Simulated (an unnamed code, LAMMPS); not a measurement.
## A ladder of settings on glassy 32SiO2-46B2O3-11MgO-11CaO (mol %) (137 atoms)

One fixed geometry of glassy 32SiO2-46B2O3-11MgO-11CaO (mol %) (137 atoms) is solved on a ladder of settings. A setting counts as converged where the r.m.s. difference of forces stays under 1 % of the r.m.s. force.

Calculated with the unnamed code; Kohn-Sham DFT, PBE, PAW (set soft_2), plane waves.

This is a report of a sequence of runs, with most program output left out.

### Step 1. Starting point

The cell holds 137 atoms: 12 Si, 34 B, 4 Mg, 4 Ca and 83 O. Its edges and angles: a = 11.464 Å, b = 11.464 Å, c = 11.464 Å, α = 90.0°, β = 90.0°, γ = 90.0°. 137 atoms (12 Si, 34 B, 4 Mg, 4 Ca, 83 O) placed at random at 2.18 g/cm³, melted at 3000 K for 20 ps at fixed volume with the Buckingham and Coulomb pair potential of Guillot and Sator (Geochim. Cosmochim. Acta 71, 1249 (2007)) with the boron terms of Wang et al. (J. Non-Cryst. Solids 498, 294 (2018)). Quenched from 3000 K to 300 K at 1000 K/ps and fixed volume, held 10 ps at zero pressure.

What the set-up can't give: The quench rate of 1000 K/ps far exceeds what a furnace or splat quench reaches, so expect more defects and frozen-in strain than in a real sample. The network of bonds at the start is that of the classical potential that made the cell, and needn't be the one that DFT or experiment would give. Only the Γ point is sampled in the main run, in a cell whose shortest periodic width is 11 Å.

### Step 2. Making the structure

A classical potential makes the cell.

This step: classical MD, Buckingham and Coulomb pair potential of Guillot and Sator (Geochim. Cosmochim. Acta 71, 1249 (2007)) with the boron terms of Wang et al. (J. Non-Cryst. Solids 498, 294 (2018)) (LAMMPS 22 Jul 2025 - Update 4).

in.lmp

```
# melt-quench of Si12B34Mg4Ca4O83
units metal
atom_style charge
boundary p p p
region box block 0 12.0359 0 12.0359 0 12.0359
create_box 5 box
mass 1 28.0850   # Si
mass 2 10.8100   # B
mass 3 24.3050   # Mg
mass 4 40.0780   # Ca
mass 5 15.9990   # O
create_atoms 1 random 12 37743 NULL overlap 1.5 maxtry 2000
create_atoms 2 random 34 37750 NULL overlap 1.5 maxtry 2000
create_atoms 3 random 4 37757 NULL overlap 1.5 maxtry 2000
create_atoms 4 random 4 37764 NULL overlap 1.5 maxtry 2000
create_atoms 5 random 83 37771 NULL overlap 1.5 maxtry 2000
pair_style buck/coul/long 9.0
pair_coeff * * 0.0 1.0 0.0
pair_coeff 1 5 50306.10 0.161 46.2978   # Si-O
pair_coeff 2 5 206941.81 0.124 35.0018   # B-O
pair_coeff 3 5 32652.64 0.178 27.281   # Mg-O
pair_coeff 4 5 155667.70 0.178 42.2597   # Ca-O
pair_coeff 5 5 9022.79 0.265 85.0921   # O-O
pair_coeff 2 2 484.40 0.35 0.0   # B-B
pair_coeff 1 2 337.70 0.29 0.0   # Si-B
set type 1 charge 1.89
set type 2 charge 1.4175
set type 3 charge 0.945
set type 4 charge 0.945
set type 5 charge -0.945
kspace_style pppm 1.0e-4
neigh_modify delay 0 every 1 check yes
thermo_style custom step time temp pe press density
thermo_modify norm yes
# [... 17 lines left out ...]
fix md all nvt temp 3000 300 0.1
run 2700 post no
unfix md
thermo 3333
fix md all npt temp 300 300 0.1 iso 0 0 1
run 10000 post no
unfix md
write_dump all custom glass.dump id type xs ys zs modify sort id
```

On the command line:

```bash
lmp -in in.lmp -log none -nocite
```

### Step 3. Plane-wave single point

The first run fixes the reference, at a cutoff of 420 eV.

input.yaml

```yaml
crystal:
  lattice:
    - [11.46434, 0.0, 0.0]
    - [0.0, 11.46434, 0.0]
    - [0.0, 0.0, 11.46434]
  atoms:
    - { symbol: Si, position: [0.18576, 0.66048, 0.78355] }
    - { symbol: Si, position: [0.47034, 0.94145, 0.67305] }
    - { symbol: Si, position: [0.52308, 0.38375, 0.78063] }
    - { symbol: Si, position: [0.28203, 0.40102, 0.38239] }
    - { symbol: Si, position: [0.6799, 0.89104, 0.38248] }
    - { symbol: Si, position: [0.38245, 0.71842, 0.05716] }
    - { symbol: Si, position: [0.98203, 0.29474, 0.60714] }
    - { symbol: Si, position: [0.77204, 0.29625, 0.7702] }
    - { symbol: Si, position: [0.64735, 0.63149, 0.25942] }
    - { symbol: Si, position: [0.26693, 0.07052, 0.96216] }
    - { symbol: Si, position: [0.32598, 0.97622, 0.46168] }
    - { symbol: Si, position: [0.34136, 0.70606, 0.44141] }
    - { symbol: B, position: [0.69353, 0.89311, 0.61019] }
    - { symbol: B, position: [0.89617, 0.22358, 0.98] }
    - { symbol: B, position: [0.83677, 0.48165, 0.28054] }
    - { symbol: B, position: [0.39624, 0.56175, 0.24303] }
    - { symbol: B, position: [0.50579, 0.4137, 0.02003] }
    - { symbol: B, position: [0.69596, 0.55226, 0.04344] }
    - { symbol: B, position: [0.79309, 0.27596, 0.16663] }
    - { symbol: B, position: [0.47875, 0.13006, 0.83508] }
    - { symbol: B, position: [0.435, 0.65625, 0.82657] }
    - { symbol: B, position: [0.18082, 0.86244, 0.0638] }
    - { symbol: B, position: [0.868, 0.81298, 0.75697] }
    - { symbol: B, position: [0.17288, 0.35758, 0.7578] }
    - { symbol: B, position: [0.87778, 0.01194, 0.26256] }
    - { symbol: B, position: [0.03701, 0.84661, 0.24272] }
    - { symbol: B, position: [0.96815, 0.8074, 0.97248] }
    - { symbol: B, position: [0.07903, 0.91886, 0.47104] }
    - { symbol: B, position: [0.02647, 0.1741, 0.312] }
    - { symbol: B, position: [0.53859, 0.66987, 0.61238] }
    - { symbol: B, position: [0.03386, 0.40861, 0.39201] }
    - { symbol: B, position: [0.25209, 0.89369, 0.78553] }
    [... 99 atom lines left out ...]
    - { symbol: O, position: [0.11367, 0.58442, 0.10897] }
    - { symbol: O, position: [0.3646, 0.87829, 0.75017] }
    - { symbol: O, position: [0.26488, 0.78835, 0.00975] }
    - { symbol: O, position: [0.46606, 0.69138, 0.93843] }
    - { symbol: O, position: [0.91234, 0.83532, 0.86825] }
    - { symbol: O, position: [0.11558, 0.62792, 0.90113] }
kpoints:
  mp_grid: { grid: [1, 1, 1] }
hamiltonian:
  xc: pbe
scf:
  occupations: { method: fermi_dirac, width: 0.05 }
output:
  forces: true
  stress: true
  populations: intrinsic
  dos:
    method: { smearing: { sigma: 0.15 } }
    de: 0.1
    projected: { site_lists: { B: [B], Ca: [Ca], Mg: [Mg], O: [O], Si: [Si] } }
  eigenvalues: true
  write_density: true
  write_potential: true
  volumetric_format: npy
  elf: true
```

On the command line:

```bash
dft run input.yaml --threads 4 --pin off --max-ram 8192MiB --backend cpu --events-out ev --progress --plain --runs-dir out
```

The job ended after 32 s (4 threads of Arm Neoverse V2, shared host; peak memory 2.3 GiB; 2 min of CPU time).

Numbers from this run:

* free energy: -75112.2878 eV
* free energy per atom: -548.2649 eV/atom
* SCF cycles: 10
* pressure: -2.471 GPa
* r.m.s. force component: 1.122 eV/Å
* longest force: 5.145 eV/Å
* Fermi energy: 6.215 eV
* gap (highest filled to lowest empty level): 3.136 eV

The r.m.s. force component of 1.1 eV/Å and the pressure of -2.5 GPa set the scale for the differences below.

### Step 4. Functional PBEsol

PBEsol restores the gradient expansion of exchange for slowly varying densities and usually gives shorter bonds in solids than PBE.

This step: Kohn-Sham DFT, PBEsol, PAW (set soft_2), plane waves (unnamed code).

input.yaml, the sections that differ from step 3:

```yaml
hamiltonian:
  xc: pbesol
output:
  forces: true
  stress: true
  populations: intrinsic
  dos:
    method: { smearing: { sigma: 0.08 } }
    de: 0.1
    projected: { site_lists: { B: [B], Ca: [Ca], Mg: [Mg], O: [O], Si: [Si] } }
  eigenvalues: true
# crystal, kpoints, scf: as in step 3
```

Elapsed: 31 s, on 4 threads; peak memory 2.3 GiB.

Forces differ from the reference by 53 meV/Å r.m.s., 4.7 % of their size; the pressure by -3.2 GPa and the gap by -0.0099 eV.

### Step 5. K-mesh 2×2×2

A denser mesh tests the sampling of the Brillouin zone.

This step: Kohn-Sham DFT, PBE, PAW (set soft_2), plane waves (unnamed code).

Changes to input.yaml since step 4:

```diff
@@ -8,5 +8,5 @@
 kpoints:
-  mp_grid: { grid: [1, 1, 1] }
+  mp_grid: { grid: [2, 2, 2] }
 hamiltonian:
-  xc: pbesol
+  xc: pbe
 scf:
@@ -16,3 +16,3 @@
   stress: true
-  populations: intrinsic
+  populations: true
   dos:
```

The job ended after 5.1 min (4 threads; peak memory 5.9 GiB; 19 min of CPU time).

The program notes that it cut back its work space to fit the memory limit.

Forces differ from the reference by 2.1 meV/Å r.m.s., 0.19 % of their size, well within a tolerance of 1 %; the energy by -0.28 meV/atom. It took 5.1 min and 10 cycles; the reference's time can't be set against it, since the two runs asked for unlike analyses.

### Step 6. Support functions low

The cell is solved in localised support functions.

This step: Kohn-Sham DFT, PBE, PAW (set soft_2), localised support functions (low) (unnamed code).

input.yaml, the sections that differ from step 5:

```yaml
kpoints:
  mp_grid: { grid: [1, 1, 1] }
scf:
  occupations: { method: fermi_dirac, width: 0.05 }
  eigensolver: { kind: { support_functions: { accuracy: low } } }
  max_iter: 150
output:
  forces: true
  stress: true
  populations: true
  dos:
    method: { smearing: { sigma: 0.1 } }
    de: 0.1
    projected: { site_lists: { B: [B], Ca: [Ca], Mg: [Mg], O: [O], Si: [Si] } }
  eigenvalues: true
# crystal, hamiltonian: as in step 5
```

The job ended after 3 min (4 threads; peak memory 4.6 GiB).

The program notes that the band table was not solved further than the SCF left it and it switched symmetry off.

Keys that differ from the reference: support_functions.accuracy = "low" and scf.max_iter = 150.

Forces differ from the reference by 1.2 meV/Å r.m.s., 0.10 % of their size, well within a tolerance of 1 %; the energy by -5.1 meV/atom and the pressure by +0.02 GPa. It took 3 min and 13 cycles; the reference's time can't be set against it, since the two runs asked for unlike analyses.

### Step 7. Cutoff 250 eV

A lower cutoff means fewer plane waves; the question is what that does to the forces. It goes from 420 to 250 eV.

This step: Kohn-Sham DFT, PBE, PAW (set soft_2), plane waves (unnamed code).

input.yaml, the sections that differ from step 6:

```yaml
scf:
  occupations: { method: fermi_dirac, width: 0.05 }
output:
  forces: true
  stress: true
  populations: true
  dos:
    method: { smearing: { sigma: 0.15 } }
    de: 0.1
    projected: { site_lists: { B: [B], Ca: [Ca], Mg: [Mg], O: [O], Si: [Si] } }
  eigenvalues: true
basis:
  ecutwfc: "250 eV"
# crystal, kpoints, hamiltonian: as in step 6
```

The job ended after 18 s (4 threads; peak memory 1.2 GiB; 69 s of CPU time).

The program notes that the cutoff lies under the one recommended for these potentials.

Forces differ from the reference by 228 meV/Å r.m.s., 20 % of their size, far over a tolerance of 1 %; the energy by +1205 meV/atom, the pressure by +4.3 GPa and the gap by -0.073 eV. The setting is coarser than the default on purpose.

### Step 8. Cutoff 600 eV

The basis is enlarged, to see how much basis error the reference still holds. It goes from 420 to 600 eV.

Changes to input.yaml since step 7:

```diff
@@ -23,2 +23,2 @@
 basis:
-  ecutwfc: "250 eV"
+  ecutwfc: "600 eV"
```

The job ended after 47 s (4 threads; peak memory 3.6 GiB; 3.1 min of CPU time).

Forces differ from the reference by 1.00 meV/Å r.m.s., 0.089 % of their size, well within a tolerance of 1 %; the energy by -4.0 meV/atom. It took 47 s and 10 cycles; the reference's time can't be set against it, since the two runs asked for unlike analyses.

### Step 9. Dispersion D3(BJ)+ATM

Semilocal functionals miss long-range dispersion, so a term for it is added. Such a term doesn't depend on the density, so the levels stay.

This step: Kohn-Sham DFT, PBE+D3(BJ) with three-body term, PAW (set soft_2), plane waves (unnamed code).

Changes to input.yaml since step 8:

```diff
@@ -11,2 +11,3 @@
   xc: pbe
+  dispersion: d3bjatm
 scf:
@@ -18,3 +19,3 @@
   dos:
-    method: { smearing: { sigma: 0.15 } }
+    method: { smearing: { sigma: 0.08 } }
     de: 0.1
@@ -22,3 +23 @@
   eigenvalues: true
-basis:
-  ecutwfc: "600 eV"
```

The job ended after 34 s (4 threads; peak memory 2.3 GiB; 2.1 min of CPU time).

Forces differ from the reference by 9.8 meV/Å r.m.s., 0.87 % of their size; the pressure by -1.7 GPa.

### Step 10. Another try, on a changed input

A doubtful change is made on purpose, to see how the program answers.

This step: Kohn-Sham DFT, PBE, PAW (set soft_2), plane waves (unnamed code).

input.yaml

```yaml
crystal:
  lattice:
    - [9.171472, 0.0, 0.0]
    - [0.0, 9.171472, 0.0]
    - [0.0, 0.0, 9.171472]
  atoms:
    [... the 137 atom lines of step 3 ...]
kpoints:
  mp_grid: { grid: [1, 1, 1] }
hamiltonian:
  xc: pbe
scf:
  occupations: { method: fermi_dirac, width: 0.05 }
  max_iter: 60
output:
  forces: true
```

Run time: 13 s. Hardware: 4 threads; peak memory 1.3 GiB.

The run converged on the changed input; its numbers don't describe the system as set up.

The fault in the input: a lattice far too small (crystal.lattice = [[9.171472, 0.0, 0.0], [0.0, 9.171472, 0.0], [0.0, 0.0, 9.171472]]). The fix is to restore the lattice.

How far it lies from the reference, the plane-wave single point:

- r.m.s. difference of force components: 7836 meV/Å
- longest difference of force vectors: 26580 meV/Å
- force difference over r.m.s. force: 698.3 %

### Step 11. What each setting buys

Each row is set against the plane-wave reference (Kohn-Sham DFT, PBE, PAW (set soft_2), plane waves; r.m.s. force component 1.12 eV/Å). Energies are set beside the reference only for runs with its functional, potentials and electron count. The program adds a Pulay correction for the finite basis to its stress, so pressure follows the cutoff otherwise than in a code without one. Times are for 4 threads of Arm Neoverse V2, shared host. The reference's time includes ELF and grids, which some other runs skip.

| run | Δ force, r.m.s. (meV/Å) | share of r.m.s. force (%) | Δ energy (meV/atom) | Δ pressure (GPa) | Δ gap (eV) | cycles | time | host memory (GiB) |
| --- | --- | --- | --- | --- | --- | --- | --- | --- |
| reference | - | - | - | - | - | 10 | 32 s | 2.3 |
| functional PBEsol | 52.7 | 4.70 | - | -3.17 | -0.0099 | 10 | 31 s | 2.3 |
| k-mesh 2×2×2 | 2.08 | 0.185 | -0.281 | 0.0062 | -0.0046 | 10 | 5.1 min | 5.9 |
| support functions low | 1.16 | 0.103 | -5.13 | 0.02 | -8.0e-4 | 13 | 3 min | 4.6 |
| cutoff 250 eV | 228 | 20.3 | 1205 | 4.28 | -0.0733 | 11 | 18 s | 1.2 |
| cutoff 600 eV | 0.997 | 0.0889 | -3.98 | 0.0199 | 4.0e-4 | 10 | 47 s | 3.6 |
| dispersion D3(BJ)+ATM | 9.78 | 0.872 | - | -1.68 | 0 | 10 | 34 s | 2.3 |

### Step 12. What the reference run shows

With the settings judged, the reference run is read for its physics.

Length of the force by element:

| element | coordination | atoms | mean length of the force (eV/Å) | spread | least | most |
| --- | --- | --- | --- | --- | --- | --- |
| B | all | 34 | 2.33 | 0.871 | 0.734 | 4.47 |
| Ca | all | 4 | 1.10 | 0.377 | 0.721 | 1.72 |
| Mg | all | 4 | 1.42 | 0.388 | 0.849 | 1.94 |
| O | all | 83 | 1.37 | 0.707 | 0.299 | 3.33 |
| Si | all | 12 | 2.56 | 1.21 | 0.763 | 5.14 |

Intrinsic-atomic-orbital charges by element:

| element | coordination | atoms | mean charge (e) | spread | least | most |
| --- | --- | --- | --- | --- | --- | --- |
| B | all | 34 | 0.593 | 0.0439 | 0.492 | 0.661 |
| Ca | all | 4 | 1.80 | 0.0089 | 1.79 | 1.81 |
| Mg | all | 4 | 1.65 | 0.0152 | 1.63 | 1.67 |
| O | all | 83 | -0.660 | 0.164 | -1.20 | -0.409 |
| Si | all | 12 | 1.73 | 0.0344 | 1.66 | 1.78 |

States in the cell by windows of 1 eV, zero at the Fermi level; the larger projections on atomic orbitals stand beside the total:

| from (eV) | to (eV) | total | O p | B p |
| --- | --- | --- | --- | --- |
| -18 | -17 | 1.5 | 0.0 | 0.2 |
| -17 | -14 | 0.0 | 0.0 | 0.0 |
| -14 | -13 | 1.9 | 1.3 | 0.2 |
| -13 | -12 | 10.7 | 7.4 | 0.5 |
| -12 | -11 | 24.7 | 17.1 | 1.8 |
| -11 | -10 | 30.7 | 21.3 | 4.1 |
| -10 | -9 | 40.4 | 28.6 | 6.5 |
| -9 | -8 | 40.0 | 28.6 | 7.1 |
| -8 | -7 | 39.5 | 29.7 | 6.0 |
| -7 | -6 | 48.3 | 39.1 | 4.9 |
| -6 | -5 | 65.5 | 57.0 | 3.9 |
| -5 | -4 | 83.2 | 76.9 | 2.3 |
| -4 | -3 | 74.2 | 70.6 | 1.2 |
| -3 | -2 | 34.4 | 32.9 | 0.5 |
| -2 | -1 | 4.5 | 4.3 | 0.1 |
| -1 | 1 | 0.0 | 0.0 | 0.0 |
| 1 | 2 | 2.0 | 0.1 | 0.2 |
| 2 | 3 | 16.6 | 1.8 | 5.4 |
| 3 | 4 | 35.7 | 4.7 | 14.5 |
| 4 | 5 | 37.6 | 4.3 | 9.7 |

Between -26 and -18 eV lie 188 more states.

The stored curve holds about 688 of the 728 electrons; the rest, give or take the few that broadening carries across the Fermi level, lie in deeper levels below its range.

The levels nearest the highest filled one (over half full), pooled over k-points and spins:

| level less the highest filled one (eV) | occupation |
| --- | --- |
| -0.776 | 2 |
| -0.718 | 2 |
| -0.587 | 2 |
| -0.496 | 2 |
| -0.279 | 2 |
| 0 | 2 |
| 3.14 | 0 |
| 3.80 | 0 |
| 3.91 | 0 |
| 3.99 | 0 |
| 4.17 | 0 |
| 4.24 | 0 |

Valence density in the ab plane at fractional z = 0.259, with atoms of Si and B and Mg and O within 0.2 Å of it. It is the smooth field of the valence electrons, not physical close to the nuclei.

Ten steps, logarithmic in the rise over the least value, from '0' (0 e/Å³) to '9' (21 e/Å³), each cell a mean:
```
21000000000016872100001245433343
32100000000028983000001245422344
32211000000004541000001122211123
22222110000000000000111100000012
32222110000000000001232100001233
42111100000000000002343100002566
42123210000000000012332100002577
31355421122210001111121100001344
11355421123321123332001111000111
00123210123332356643112222111100
00000000011222357642112332222110
00000000012332234421001122232211
00011100135642101000000112222211
11111100247763100000000134432111
11100000135652000000001367641000
12100000012221000000001357631001
22210000111100000000000133320001
22110001233210000000000011100001
12111112345321123320000000000111
22233322344311245531000000012332
22345532222100245531000000024654
11245421111100022210000000124653
00012210001110000110000001123431
10000000000001110110000123322322
```
Columns run along a (11.5 Å), rows up along b (11.5 Å). Atoms in or near the plane, at fractional coordinates: Si at (0.65, 0.63), B at (0.40, 0.56), B at (0.88, 0.01), B at (0.04, 0.85), Mg at (0.45, 0.94), O at (0.52, 0.57), O at (0.79, 0.37), O at (0.35, 0.43), O at (0.96, 0.73).

(Continued in part 2 of 2.)

[Logs are printed without paths, hosts, clocks, repeated set-up lines and the standing remarks that a program may print on its own settings, such as how far it seeks lower states.]

[Hosts, paths, dates, database ids (printed as entryN), source tags and the programs' standing remarks are cut or masked in the printed files.]
